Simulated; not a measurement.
# V_Ga-H (0) in a 72-atom cell of GaN (P6_3mc), part 2 of 2

Aim: the structure, spin and electronic states of V_Ga-H in GaN (P6_3mc) with charge 0. The model is a cell of 72 host atoms with 1 Ga taken out and 1 H put in.

Plane-wave PAW DFT, r2SCAN; relaxation and single points of a defect supercell.

So far. Step 2 (Relaxation, r2SCAN): Neighbours of the added atoms: H72: N42 1.03, Ga40 2.45, Ga41 2.46 Å.

## 3. Levels and charges at this geometry

Level of this step: plane-wave PAW DFT, r2SCAN; single point of a neutral defect supercell on the structure relaxed with r2SCAN; PAW set soft_1.

Defect states can disperse in a cell of this size, so the energy is taken again at a 2×2×2 shifted mesh, on the relaxed structure. This run also reports how far each state near the gap is spread, and the spin density at the nuclei.

The sampling is now a 2×2×2 shifted mesh.

q0_M2.point/input.yaml reads:

```yaml
crystal:
  checkpoint: "../q0_M2.relax.run"
  host: checkpoint
basis:
  ecutwfc: 500
  xc_grid: 2
hamiltonian:
  xc: r2scan
  pseudopotentials: { kind: paw, paw: { folder: soft_1 } }
kpoints:
  mp_grid: { grid: [2, 2, 2], shift: [0.5, 0.5, 0.5] }
magnetization:
  spin_polarized: true
  initial_magnetization: 2
  spin_locking: { lock_magnetization: hard }
scf:
  occupations: { method: fermi_dirac, width: 0.01 }
  max_iter: 80
output:
  forces: true
  eigenvalues: true
  charged_corrections:
    epsilon: [5.83, 5.83, 6.02]
    static_epsilon: [10.1, 10.1, 11.19]
    defect_position: [0.444444, 0.555556, 0.499553]
  eigenstates: { localisation: true }
  populations: true
  efg: {}
  band_densities: [{ bands: [v1, v1] }, { bands: [c1, c1] }]
  write_density: true
  write_potential: true
  volumetric_format: npy
  elf: true
checkpoint:
  read: "../q0_M2.relax.run"
  write: "../q0_M2.point.run"
  compress: false
  write_wavefunctions: false
  write_every: 100000
```

Launch:

```
> dft run input.yaml --threads 4 --pin off --max-ram 15073MiB --backend cpu --events-out ev --progress --plain --runs-dir out
```

Numbers of over 12 decimals in the logs are rounded to 6 here.

The log of the run:

```text
[...]
crystal.checkpoint: the structure is that of <dir>, a `relax` run, at its step 6: its result, under r2scan at a charge of 0 e; 72 atoms read, 0 with a starting moment; crystal.structure_sha256 for this input is
[...]
Crystal: 72 atoms, lattice volume = 818.845 Å³
Basis set: ecut = 500 eV, 20899 PW (Γ), exchange–correlation on 144×144×160 points (8 copies of the dense FFT grid, shifted against one another)
Bands: 391, of which v1, the nominal top of the filled ones, is band 318 counted from 1 (317 counted from 0)
Symmetry: 1 space group operations
[...]
k-points: 4 of 8 (time reversal used)
[...]
Stability of the state it starts from, as read at its close in the collinear treatment: not read, because the mixer in use, unlike msr1, does not test its closes by its own steps (another_mixer); its run was given moments
Starting moments: Σ|m| = 2 μB on 72 of 72 sites; this step starts from the density that it was given
[...]
SCF iter  13: F=-146570.700369 eV  HF=-146570.700369 eV  |F-HF|=7.80e-9  |Δ(HF+E_count)|=   1.48e-9  Δρ=1.25e-6 (↑1.01e-6 ↓1.25e-6)  dr2=2.69e-8  dr2_τ=2.18e-10  dr2_m=9.02e-10  M=2.000 μB ∫|m|=2.371 μB  ethr=1.21e-11  ⟨swp⟩=7.0  Hψ=16128  notcnv=0
SCF 1 converged in 13 iterations: F = -146570.700369 eV  dr2 = 2.69e-8
[...]
this state was not tested for a lower state beside it, because the mixer in use, unlike msr1, does not test its closes by its own steps (another_mixer; see scf.mixing.algorithm and scf.lower_state_search)
SCF converged after 13 iterations
Magnetization: 2.0000 μB (319.0000 up, 317.0000 down)
Absolute magnetization: 2.3747 μB (∫|ρ↑−ρ↓|, with the PAW one-centre terms)
[...]
Per-site moments (μB) at R_I (Å): [(3.07737288389633e-5, 0.801415), (0.000323794, 0.781008), (0.000782157, 0.798248), [... 69 left out ...]
Free energy (F): -146570.700369 eV
[...]
Internal energy: -146570.700369 eV  (E = F + TS)
E sigma→0 (E₀):  -146570.700369 eV
Fermi energy:    9.583834 (↑ 10.740125, ↓ 9.583834) eV
[...]
--- Forces (eV/Å), atoms counted from 1 ---
  atom   1  Ga    -0.00366018     0.00087457     0.00037737
  atom   2  Ga     0.05157629    -0.04533862     0.04471670
  [... 6 atoms left out ...]
  atom   9  Ga    -0.00855176     0.00592306    -0.05157603
  atom  10  Ga    -0.03970328     0.01171676     0.01800439
  atom  11  N     -0.04432635    -0.04066083    -0.02629949
  [... 14 atoms left out ...]
  atom  26  Ga     0.02808844     0.02062956    -0.00129258
  [... 7 atoms left out ...]
  atom  34  N      0.03964499    -0.02309971    -0.00691365
  [... 4 atoms left out ...]
  atom  39  N      0.01724686     0.00281829     0.02751699
  [... 2 atoms left out ...]
  atom  42  N     -0.00707831    -0.09087910    -0.00056662
  [... 14 atoms left out ...]
  atom  57  Ga     0.00164431    -0.02239918     0.00805198
  [... 14 atoms left out ...]
  atom  72  H      0.03560148     0.12028944    -0.02831852
  max |Σ_I F_I| component: 1.18e-2 eV/Å
--- PAW observables at the nuclei: V_zz in 10²¹ V/m², potentials from the cell's mean, atoms counted from 1 ---
  [... 2 lines on atoms farther from the defect left out ...]
  atom   2  Ga V_zz =    -3.809558   η = 0.2432   by run symmetry: allowed
            electrostatic potential = -4135.079681 V   contact ρ = 191344.884753 e/Å³   contact ρ_s (e/Å³): all electrons -0.447167, valence -0.439011
  [... 12 lines on atoms farther from the defect left out ...]
  atom   9  Ga V_zz =    -2.909337   η = 0.2760   by run symmetry: allowed
[...]
atom  10  Ga V_zz =    -3.471653   η = 0.4744   by run symmetry: allowed
[...]
atom  11  N  V_zz =    +1.758950   η = 0.2587   by run symmetry: allowed
[...]
atom  26  Ga V_zz =    -2.548080   η = 0.7293   by run symmetry: allowed
[...]
atom  34  N  V_zz =    +4.563900   η = 0.0859   by run symmetry: allowed
[...]
atom  39  N  V_zz =    +6.210577   η = 0.0148   by run symmetry: allowed
[...]
atom  42  N  V_zz =    +2.228124   η = 0.0732   by run symmetry: allowed
[...]
atom  57  Ga V_zz =    -2.086034   η = 0.9132   by run symmetry: allowed
[...]
atom  72  H  V_zz =    +3.262810   η = 0.0125   by run symmetry: allowed
[...]
--- Band table (eV; the first three rows and the last of 8) ---
[...]
[... further k-points left out ...]
--- Löwdin populations: 72 sites ---
  site symbol       q [e]    m [muB]
     0     Ga     12.1493    -0.0008
     1     Ga     12.1496    -0.0170
  [... 6 atoms left out ...]
     8     Ga     12.1542    -0.0143
     9     Ga     12.1567    -0.0172
    10      N      5.7402     0.4296
  [... 14 atoms left out ...]
    25     Ga     12.1461    -0.0226
  [... 7 atoms left out ...]
    33      N      5.6616     0.6436
  [... 4 atoms left out ...]
    38      N      5.6122     0.7662
  [... 2 atoms left out ...]
    41      N      5.7803     0.0063
  [... 14 atoms left out ...]
    56     Ga     12.1534    -0.0241
  [... 14 atoms left out ...]
    71      H      0.6907    -0.0043
  spilling = 0.001801 (of n_electrons = 636.000000)
--- Band densities, each state counted as filled ---
  window                                       electrons  max residual (eV)  cut levels
  bands: [v1, v1]                    1.000000 + 1.000000             2.3e-4           0
  bands: [c1, c1]                    1.000000 + 1.000000             1.8e-4           0
```

Run time: 7.7 min. Hardware: 4 threads of Arm Neoverse V2, shared host; peak memory 7.9 GiB; 30 min of CPU time.

Under r2SCAN at a 2×2×2 shifted mesh the largest force component on this structure is 0.12 eV/Å, so it isn't at rest in these settings.

States next to the filling edge at the first k-point, on the run's own zero (eigenstates.tsv). The participation number counts the atoms that a state is spread over, of 72; bands count from 0.

```csv
spin,band,energy (eV),occupation,participation,largest share on,share
down,311,8.522,1.00,42.9,N63,0.05
down,312,8.563,1.00,40.6,N11,0.06
down,313,8.594,1.00,43.3,N28,0.04
down,314,8.768,1.00,44.3,N11,0.05
down,315,8.829,1.00,44.9,N4,0.03
down,316,9.139,1.00,6.8,N11,0.33
down,317,9.931,0.00,6.4,N39,0.24
down,318,10.150,0.00,5.0,N39,0.35
down,319,13.111,0.00,68.4,N24,0.02
down,320,13.865,0.00,60.9,N62,0.03
down,321,13.940,0.00,60.2,N35,0.03
up,313,8.508,1.00,41.7,N28,0.05
up,314,8.546,1.00,44.4,N38,0.04
up,315,8.577,1.00,40.6,N43,0.04
up,316,8.647,1.00,17.7,N11,0.20
up,317,8.799,1.00,45.7,N11,0.03
up,318,8.859,1.00,40.8,N11,0.06
up,319,13.068,0.00,68.7,N24,0.02
up,320,13.835,0.00,60.6,N62,0.03
up,321,13.888,0.00,59.8,N35,0.03
up,322,14.155,0.00,62.5,Ga52,0.02
up,323,14.197,0.00,65.5,Ga22,0.02
```

Under r2SCAN at the first k-point of a 2×2×2 shifted mesh, the highest filled state is spin down, spread over 7 of 72 atoms, and the lowest empty one, 0.79 eV above it, is spin down, spread over 6 of 72 atoms.

Löwdin populations of the atoms near the centre, and their excess over far atoms of the same element, which can also hold differences between inequivalent host sites (the log counts sites from 0):

```csv
atom,distance from the centre (Å),electrons,excess
H72,0.98,0.691,-
N42,2.00,5.780,-0.037
N11,2.05,5.740,-0.077
N34,2.11,5.662,-0.156
N39,2.16,5.612,-0.205
Ga9,3.15,12.154,0.005
Ga10,3.16,12.157,0.008
Ga2,3.16,12.150,0.001
```

The largest moments in the atoms' spheres: N39 0.54, N34 0.45, N11 0.31, N58 0.08, N46 0.04, N38 0.04 μB.

Isotropic hyperfine couplings from the contact spin densities (Fermi contact term with core polarisation, no dipolar part), the largest:

```csv
atom,isotope,distance from the centre (Å),contact spin density (e/Å³),A (MHz)
Ga57,69Ga,3.18,-0.713,-56.8
Ga44,69Ga,3.20,-0.629,-50.1
Ga36,69Ga,3.19,-0.622,-49.6
Ga13,69Ga,3.19,-0.610,-48.6
Ga26,69Ga,3.18,-0.583,-46.5
Ga33,69Ga,3.18,-0.565,-45.0
Ga10,69Ga,3.16,-0.552,-44.0
Ga2,69Ga,3.16,-0.447,-35.6
Ga9,69Ga,3.15,-0.420,-33.4
N39,14N,2.16,0.969,23.2
```

Spin density in the bc plane at fractional x = 0.444, through the centre, with atoms of Ga and N and H within 0.45 Å of it.

Ten even steps from '_' (-0.08 × 1e-1 e/Å³) to '@' (9.26 × 1e-1 e/Å³), each cell a mean:
```
______________________________________________________
______________________________________________________
______________________________________________________
______________________________________________________
____________________________....______________________
__________________________..==**::____________________
____________________________--**..____________________
__________________________..**@@--____________________
__________________________..----..____________________
______________________________________________________
______________________________________________________
______________________________________________________
______________________________________________________
______________________________________________________
______________________________________________________
______________________________________________________
______________________________________________________
______________________________________________________
______________________________________________________
______________________________________________________
______________________________________________________
______________________________________________________
______________________________________________________
______________________________________________________
```
Columns run along b (9.5 Å), rows up along c (10.4 Å). Atoms in or near the plane, at fractional coordinates: Ga at (0.22, 0.50), N at (0.22, 0.19), Ga at (0.22, 0.00), N at (0.22, 0.69), N at (0.56, 0.19), Ga at (0.56, 0.00), N at (0.56, 0.71), Ga at (0.89, 0.50), N at (0.89, 0.19), Ga at (0.89, 0.00), N at (0.89, 0.69), H at (0.67, 0.47).

ELF in the bc plane at fractional x = 0.444, through the centre, with atoms of Ga and N and H within 0.45 Å of it. It is the smooth field of the valence electrons, not physical close to the nuclei.

Ten even steps from '_' (0.02) to '@' (0.88), each cell a mean:
```
++##**==..______::++##**--..______::++##**==..______::
**##**++::......::**##**==::......::**##**++::......::
==++++--........::==++++--........::==++++--........::
::::::..__________..::::..__________..::::..__________
........::----::..........--==++==::........::----::..
::..::--**%%%%##++::..::==%%%%##%%**::....--**%%%%##++
--..::++@@##++%%%%--..::**@@++::##@@--..::++@@##++%%%%
==..::**%%==::##%%==..::**@@##++%%%%==..::**%%++::##%%
--__..++%%%%%%%%##--__..==##%%%%%%**::__..++%%%%%%%%##
..____::==++++++--..______::====--..______::==++++++--
....................____________________..............
--====::..______..::----..______::**++----::..______..
++##**==..______::++**++--____..**@@%%**++==..______::
**##**==::......--**##**--..____--####****++::......::
==++++--........::==++==::________::--==++==........::
::::::..__________::::::..__________..::::..__________
........::----::..........::----::..........::----::..
::..::--**%%%%##++::..::--**%%%%##++::..::--**%%%%##++
--..::++@@##++%%%%--..::++@@##++%%%%--..::++@@##++%%%%
==..::**%%==::##%%==..::**%%==::##%%==..::**%%++::##%%
--__..++%%%%%%%%##--__..++%%%%%%%%##--__..++%%%%%%%%##
..____::==++++++--..____::==++++++--..____::==++++++--
......................................................
--====::..______..--====::..______..--====::..______..
```
Columns run along b (9.5 Å), rows up along c (10.4 Å). Atoms in or near the plane, at fractional coordinates: Ga at (0.22, 0.50), N at (0.22, 0.19), Ga at (0.22, 0.00), N at (0.22, 0.69), N at (0.56, 0.19), Ga at (0.56, 0.00), N at (0.56, 0.71), Ga at (0.89, 0.50), N at (0.89, 0.19), Ga at (0.89, 0.00), N at (0.89, 0.69), H at (0.67, 0.47).

Electrostatic potential energy in the bc plane at fractional x = 0.444, through the centre, with atoms of Ga and N and H within 0.45 Å of it. With pseudopotentials it is smooth inside the atoms' cores, unlike the true potential.

Values in eV, 13 rows by 16 columns, each cell a mean:
```
 10  10   5  21  11   7  11   5  16  18   5  11   8   9  22   6
 12  12  11   8  10  12  12  12   9   9  11  12  12  10   8  11
  6   5  10  12  12   8   5   9   8   8  10   5   7  11  12  11
  4   4   2 -23 -10   6   3   6 -25 -28   5   4   6  -7 -24  -1
 11  11   5 -19  -6  11  12  12  -1  -3  12  12  11  -3 -19   3
 11  11   5  12   7   9  14  15  15  14  14  13  10   6  13   5
  9  10   7  37  23   5  13  15  15  12   6  11   6  18  37  12
 11  11   7   6   5  11  13  15  15  13  10  11  11   5   6   6
 10  10  12  12  12  11  10  12  14  14  12  10  11  12  12  12
  3   3   8  -1   5   6   1   7   3   2   8   2   5   6  -1   8
  8   8  -1 -33 -18   9   7   7 -26 -29   6   7   9 -14 -33  -4
 12  12   9  -2   4  11  12  11   1   0  10  12  12   5  -2   7
  9  10   6  30  17   6  11   4  23  26   4  11   7  14  31   9
```
Columns run along b (9.5 Å; values clipped at the 3rd and 97th percentile), rows up along c (10.4 Å). Atoms in or near the plane, at fractional coordinates: Ga at (0.22, 0.50), N at (0.22, 0.19), Ga at (0.22, 0.00), N at (0.22, 0.69), N at (0.56, 0.19), Ga at (0.56, 0.00), N at (0.56, 0.71), Ga at (0.89, 0.50), N at (0.89, 0.19), Ga at (0.89, 0.00), N at (0.89, 0.69), H at (0.67, 0.47).

From the caveats of place-levels on the r2SCAN run of this state at a 2×2×2 shifted mesh, each cut to its opening words:

- charge 0 (2 μB): flagged: stability check not made

## 4. Summary of results

```json
{
  "charge": "0",
  "total moment": "2.00 μB, locked in the input",
  "energy gained in the first finished relaxation of this state as set up": "2.28 eV, from the start as set up",
  "largest displacement from the places given at the start": "0.21 Å",
  "atoms nearest to the centre": "H 0.98, N 2.00, N 2.05, N 2.11, N 2.16, Ga 3.15, Ga 3.16, Ga 3.16, Ga 3.18, Ga 3.18, Ga 3.18, Ga 3.19, Ga 3.19, Ga 3.19 Å",
  "highest filled state at the first k-point": "spin down, spread over 7 of 72 atoms",
  "lowest empty state at the first k-point": "0.79 eV above it, spin down, spread over 6 of 72 atoms",
  "largest moment in an atom's sphere": "0.54 μB on N39",
  "largest contact hyperfine coupling": "-57 MHz (69Ga, Ga57)"
}
```

What this shows: At charge 0 the cell relaxes by 2.28 eV from its start (a figure that depends in part on that start) in its first finished relaxation; after the last one (r2SCAN) atoms stand up to 0.21 Å from the places given at the start; at the first k-point the highest filled state is spread over 7 of 72 atoms and the lowest empty one lies 0.79 eV above it. place-levels (r2SCAN) holds charge 0 at 2 μB (lowest) and 0 μB (0.56 eV over the lowest), and puts (+1/0) at 0.04 eV and (0/−1) at 0.80 eV above the valence top, with a gap of 2.35 eV. The energy fell by 2.276 eV from the randomly displaced start; against the sites as typed, N39 ends farthest off, by 0.21 Å. Keep in mind: r2SCAN makes the gap too small and tends to spread out bound carriers; force components of up to 0.12 eV/Å remain in a run at the final settings.

[Logs are printed without paths, hosts, clocks, repeated set-up lines and the standing remarks that a program may print on its own settings, such as how far it seeks lower states.]

[Hosts, paths, dates, database ids (printed as entryN), source tags and the programs' standing remarks are cut or masked in the printed files.]

[A defect's name tells the site on which it was built; relaxed atoms can leave that site.]

[For some hosts the program warned that the k-mesh of the response run may be too coarse for force constants and the static dielectric constant; such warnings are not shown here.]
